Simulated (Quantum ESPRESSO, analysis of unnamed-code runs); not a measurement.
Entries from a set of simulations; values are calculated unless marked as measured.

### AlN (P6_3mc):B_Al (0), modes by finite differences (Quantum ESPRESSO)

The cell holds 128 atoms: 63 Al, 1 B and 64 N. Its edges and angles: a = 14.788 Å, b = 14.788 Å, c = 11.841 Å, α = 125.2°, β = 125.2°, γ = 94.4°. It derives from AlN. Nearest the centre at fractional (0.416, 0.333, 0.250): B8 at 0.03 Å, N12 at 1.67 Å, N90 at 1.68 Å, N11 at 1.68 Å, N78 at 1.70 Å, Al35 at 3.03 Å, Al113 at 3.03 Å, Al2 at 3.03 Å.

```yaml
method: Quantum ESPRESSO plane-wave DFT, PBE, GBRV 1.5 PBE potentials; relaxation of all atoms of a defect supercell at fixed charge in a uniform background (and 2 further levels or steps)
program: Quantum ESPRESSO 7.5 and analysis of the unnamed code runs 0.2.0
settings_of_one_run: cutoff 612.256 eV, 264 bands, valence B: 3.0, Al: 3.0, N: 5.0 e, potential kinds B: us, Al: us, N: us
cost: 31 runs, 51 min in all on 4 MPI ranks of Arm Neoverse V2, shared host (the runs of this entry)
notes: The program’s warnings: negative rho. Limits: harmonic modes at zero temperature, one cell at the zone centre, and PBE’s own bond lengths, which move frequencies by a few per cent; hydrogen in a bridge or a short hydrogen bond is strongly anharmonic, and modes on the outer displaced atoms depend on the cut.
atoms_displaced: 5
highest_modes: 733, 731 (2 modes), 671, 624 cm⁻¹
highest_mode_lies_on: B8 and 3 N, share 0.99
```

The highest mode lies at 733 cm⁻¹, with a share of 0.99 on B8 and 3 N. In the relaxed cell the nearest neighbours of B8 are N78 at 1.67 Å, N12 at 1.68 Å and N90 at 1.69 Å.

[Logs are printed without paths, hosts, clocks, repeated set-up lines and the standing remarks that a program may print on its own settings, such as how far it seeks lower states.]

[Hosts, paths, dates, database ids (printed as entryN), source tags and the programs' standing remarks are cut or masked in the printed files.]
